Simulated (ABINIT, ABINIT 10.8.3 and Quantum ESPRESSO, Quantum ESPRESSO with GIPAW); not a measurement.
**Shieldings in BaO in space group Fm-3m from a nuclear dipole's orbital moment**

Aim: the absolute shielding of each site of BaO in space group Fm-3m by linear response (GIPAW) and by the converse method, at several levels, with their costs.

Method: DFT, plane-wave PAW; levels as the steps name them, in ABINIT 10.8.3 and Quantum ESPRESSO with GIPAW.

The database entry behind the starting cell differs from later determinations by our own check (about 0.7 % short), so it need not match the best structure at ambient conditions.

## 1. Starting point

It takes space group Fm-3m (No. 225, cubic). The conventional cell has a = 5.500 Å, b = 5.500 Å, c = 5.500 Å, α = 90.00°, β = 90.00°, γ = 90.00°. Nearest to Ba lie 6 O at 2.75 Å. O has 6 Ba at 2.75 Å nearest. Farther neighbours and most contacts between anions are not listed.

## 2. GIPAW: ground state

GIPAW goes first: it uses the crystal's symmetry and gives all sites in one run, so it is the cheaper road.

A patched development version of Quantum ESPRESSO; PAW files made with ld1.x from the pslibrary 1.0.0 recipes.

The input, scf.in:

```
&control
  calculation = 'scf'
  prefix = 'x'
  outdir = './tmp/'
  pseudo_dir = './'
/
&system
  ibrav = 0
  nat = 2
  ntyp = 2
  ecutwfc = 55
  ecutrho = 330
  nbnd = 10
/
&electrons
  conv_thr = 1.0d-10
  mixing_beta = 0.7
  electron_maxstep = 100
/
ATOMIC_SPECIES
  Ba 137.327 Ba.pbe-spn-kjpaw_psl.1.0.0-gipaw.UPF
  O 15.999 O.pbe-n-kjpaw_psl.1.0.0-gipaw.UPF
CELL_PARAMETERS angstrom
  0.00000000 2.75000000 2.75000000
  2.75000000 0.00000000 2.75000000
  2.75000000 2.75000000 0.00000000
ATOMIC_POSITIONS crystal
  Ba 0.00000000 0.00000000 0.00000000
  O 0.50000000 0.50000000 0.50000000
K_POINTS automatic
  5 5 5 0 0 0
```

The run is started by

```sh
$ mpirun -np 4 pw.x -nk 4 -in scf.in > scf.out
```

Numbers of over 12 decimals in the logs are rounded to 6 here.

The log of the run:

```text
[...]
as large as its charge; the limit is 4.5
     Functions over the limit replaced by smooth ones with the moment of the charge, as mend_augmentation asks: 4
     This moves results (see INPUT_PW). Waves and levels in the save fit builds from 8.0dev_s219 on
     using ibrav=0 with symmetry is DISCOURAGED, use correct ibrav instead

     bravais-lattice index     =            0
     lattice parameter (alat)  =       7.3493  a.u.
     unit-cell volume          =     280.6885 (a.u.)^3
     number of atoms/cell      =            2
     number of atomic types    =            2
     number of electrons       =        16.00
     number of Kohn-Sham states=           10
     kinetic-energy cutoff     =      55.0000  Ry
     charge density cutoff     =     330.0000  Ry
     scf convergence threshold =      1.0E-10
     mixing beta               =       0.7000
     number of iterations used =            8  plain     mixing
     Exchange-correlation= SLA-PW-PBX-PBC
                           (   1   4   3   4   0   0   0)
[...]
Ba               10.00   137.32700     Ba( 1.00)
     O                 6.00    15.99900     O ( 1.00)

     48 Sym. Ops., with inversion, found
[...]
number of k points=    10
[...]
Dense  grid:    28475 G-vectors     FFT dimensions: (  45,  45,  45)

     Smooth grid:    15473 G-vectors     FFT dimensions: (  36,  36,  36)

     Check: negative core charge=   -0.000002

     Initial potential from superposition of free atoms

     starting charge      15.9830, renormalised to      16.0000
     Starting wfcs are    9 atomic +    1 random wfcs

     Self-consistent Calculation

     iteration #  1     ecut=    55.00 Ry     beta= 0.70
     Davidson diagonalization with overlap
     ethr =  1.00E-02,  avg # of iterations =  5.8

     total energy              =    -477.36834864 Ry
     estimated scf accuracy    <       1.04258592 Ry

     iteration #  2     ecut=    55.00 Ry     beta= 0.70
     Davidson diagonalization with overlap
     ethr =  6.52E-03,  avg # of iterations =  5.8

     total energy              =    -477.12608800 Ry
     estimated scf accuracy    <       5.85232444 Ry

     iteration #  3     ecut=    55.00 Ry     beta= 0.70
     Davidson diagonalization with overlap
     ethr =  6.52E-03,  avg # of iterations =  5.2

     total energy              =    -478.05958956 Ry
     estimated scf accuracy    <       0.02129593 Ry

[...]
total energy              =    -478.05942772 Ry
[...]
iteration # 36     ecut=    55.00 Ry     beta= 0.70
     Davidson diagonalization with overlap
     ethr =  4.86E-11,  avg # of iterations =  4.6

     total energy              =    -478.05942773 Ry
     estimated scf accuracy    <          3.0E-10 Ry

     iteration # 37     ecut=    55.00 Ry     beta= 0.70
     Davidson diagonalization with overlap
     ethr =  1.89E-12,  avg # of iterations =  4.5

     The highest empty levels of an scf can be off by 1 eV or more

     End of self-consistent calculation
     [one-electron energies left out]

     highest occupied, lowest unoccupied level (ev):     8.8244   11.0294

!    total energy              =    -478.05942773 Ry
     total all-electron energy =    -16421.999293 Ry
     estimated scf accuracy    <          9.7E-11 Ry

     The total energy is the sum of the following terms:
     one-electron contribution =      -7.55463177 Ry
     hartree contribution      =      14.49891923 Ry
     xc contribution           =     -27.88839145 Ry
     ewald contribution        =     -72.57513316 Ry
     one-center paw contrib.   =    -384.54019057 Ry

     convergence has been achieved in  37 iterations
[...]
JOB DONE.
```

It took 9.9 s on 4 MPI ranks of Arm Neoverse V2, shared host; peak memory 0.41 GiB; 39 s of CPU time.

## 3. GIPAW: response

The input, nmr.in:

```
&inputgipaw
  job = 'nmr'
  prefix = 'x'
  tmp_dir = './tmp/'
  restart_mode = 'from_scratch'
  verbosity = 'low'
  q_gipaw = 0.01
  spline_ps = .true.
  conv_threshold = 1.0d-14
  use_nmr_macroscopic_shape = .false.
  pawproj(1) = .true.
  pawproj(2) = .true.
/
```

The run is started by

```sh
$ mpirun -np 4 gipaw.x -in nmr.in > nmr.out
```

The log of the run:

```text
[banner, memory and clock lines left out]
[a note of our patched build left out]

     Parallelizing q-star over 1 images

     IMPORTANT: XC functional enforced from input :
     Exchange-correlation= PBE
                           (   1   4   3   4   0   0   0)
     Any further DFT definition will be discarded
     Please, verify this is what you really want

     In Ba.pbe-spn-kjpaw_psl.1.0.0-gipaw.UPF the largest augmentation function (projectors 4 and 5, L = 2) is 15.9 times
     as large as its charge; the limit is 4.5
     Functions over the limit replaced by smooth ones with the moment of the charge, as in the saved run: 4

     Check: negative core charge=   -0.000002
[...]
projs nearly linearly dependent: l=0  n1,n2= 1, 2  s=  0.99046270
[...]
alpha_pv=     51.5791 eV

     spline_ps is .false., expect some extrapolation errors

     q-space interpolation up to    66.00 Rydberg

     GIPAW job: nmr
     NMR macroscopic correction: no
[...]
Computing the magnetic susceptibility     isolve=0    ethr=  0.1000E-13
     Starting from scratch
     k-point #    1 of    10      pool #  1    cpu time:       0.6
[...]
End of magnetic susceptibility calculation

     f-sum rule (1st term):
           -18.3762         -0.0000          0.0000
            -0.0000        -18.3762         -0.0000
             0.0000         -0.0000        -18.3762

     f-sum rule (2nd term):
             0.1359         -0.0000         -0.0000
            -0.0000          0.1359         -0.0000
            -0.0000         -0.0000          0.1359

     f-sum rule (should be   -18.2281):
           -18.2403         -0.0000          0.0000
            -0.0000        -18.2403         -0.0000
             0.0000         -0.0000        -18.2403

[... susceptibilities left out ...]
     Contributions to the NMR chemical shifts: -------------------------------

     Macroscopic shape contribution in ppm:                    0.00
             0.0000          0.0000          0.0000
             0.0000          0.0000          0.0000
             0.0000          0.0000          0.0000

     Core contribution in ppm:

     Atom  1  Ba  pos: (  0.000000  0.000000  0.000000)  core sigma:        6129.78
     Atom  2  O   pos: (  0.707107  0.707107  0.707107)  core sigma:         271.07

     Bare contribution in ppm:

     Atom  1  Ba  pos: (  0.000000  0.000000  0.000000)  bare sigma:          79.54
[...]
Atom  2  O   pos: (  0.707107  0.707107  0.707107)  bare sigma:        -145.84
[...]
Diamagnetic contribution in ppm:

     Atom  1  Ba  pos: (  0.000000  0.000000  0.000000)  dia sigma:         -38.79
[...]
Atom  2  O   pos: (  0.707107  0.707107  0.707107)  dia sigma:          16.81
[...]
Paramagnetic contribution in ppm:

     Atom  1  Ba  pos: (  0.000000  0.000000  0.000000)  para sigma:       -4181.90
[...]
Atom  2  O   pos: (  0.707107  0.707107  0.707107)  para sigma:        -400.38
[...]
Paramagnetic US occ-occ contribution in ppm:

     Atom  1  Ba  pos: (  0.000000  0.000000  0.000000)  para_oo sigma:          -9.17
[...]
Atom  2  O   pos: (  0.707107  0.707107  0.707107)  para_oo sigma:           2.38
[...]
Paramagnetic US L_R Q_R contribution in ppm:

     Atom  1  Ba  pos: (  0.000000  0.000000  0.000000)  para_lq sigma:        2421.94
[...]
Atom  2  O   pos: (  0.707107  0.707107  0.707107)  para_lq sigma:        -218.82
[...]
Total NMR chemical shifts in ppm: ---------------------------------------
     (adopting the Simpson convention for anisotropy and asymmetry)-----------

     Atom  1  Ba  pos: (  0.000000  0.000000  0.000000)  Total sigma:        4401.39
[...]
Ba      1    anisotropy:      0.00    eta:    0.0000
[...]
Atom  2  O   pos: (  0.707107  0.707107  0.707107)  Total sigma:        -474.78
[...]
O       2    anisotropy:      0.00    eta:    0.0000
[...]
```

The job ended after 24 s (4 MPI ranks; peak memory 0.28 GiB; 96 s of CPU time).

(Part 1 of 3 ends here.)

[Banner, clock, file and dataset-listing lines were taken out of the logs.]

[Logs are printed without paths, hosts, clocks, repeated set-up lines and the standing remarks that a program may print on its own settings, such as how far it seeks lower states.]

[Hosts, paths, dates, database ids (printed as entryN), source tags and the programs' standing remarks are cut or masked in the printed files.]

[This study's Quantum ESPRESSO runs used a patched development version (8.0dev).]
